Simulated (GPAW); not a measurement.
Computed results, one entry a study.

```json
{"subject": "Dielectric function and optical constants of AgBr", "lattice_ang": [[0.0, 2.8702, 2.8702], [2.8702, 0.0, 2.8702], [2.8702, 2.8702, 0.0]], "atoms": [["Ag", 0.0, 0.0, 0.0], ["Br", 0.5, 0.5, 0.5]], "method": "DFT, PBE, plane-wave PAW (GPAW data sets), scalar-relativistic, RPA, optical limit (and 2 further levels or steps)", "program": "GPAW 26.7.0", "settings_of_one_run": "response mesh 10×10×10, line width 0.1 eV, local field cutoff 60 eV, cutoff 500 eV, RPA kernel", "cost": "3 runs, 66 s in all on 1 thread of Arm Neoverse V2, shared host (the runs of this entry)", "notes": "The database entry behind the starting cell differs from later determinations by our own check (about 0.6 % short of the room-temperature cell). In this version of GPAW the matrix elements of the optical limit are incomplete, which can lower ε − 1 by up to a tenth where first-row anions or d states rule, and shift it by more in d metals. Excitons and phonon-assisted transitions are missing; PBE gaps are as a rule too small, which pulls the onset down and ε∞ up. Distinct maxima of Im ε, read by a parabola through the highest points, lie at 4.03 eV (9.1), 4.40 eV (12), 4.77 eV (10) and 5.60 eV (5.1).", "results": {"electronic_dielectric_constant_eps_infinity_mean_over_x_y_and_z_by_symmetry_where_fewer_were_run_rpa": "5.75", "main_peak_of_im_epsilon_first_axis": "4.40 eV"}}
```

[Machine, clock and banner lines and Python warnings are left out of the logs.]

[Logs are printed without paths, hosts, clocks, repeated set-up lines and the standing remarks that a program may print on its own settings, such as how far it seeks lower states.]

[Hosts, paths, dates, database ids (printed as entryN), source tags and the programs' standing remarks are cut or masked in the printed files.]
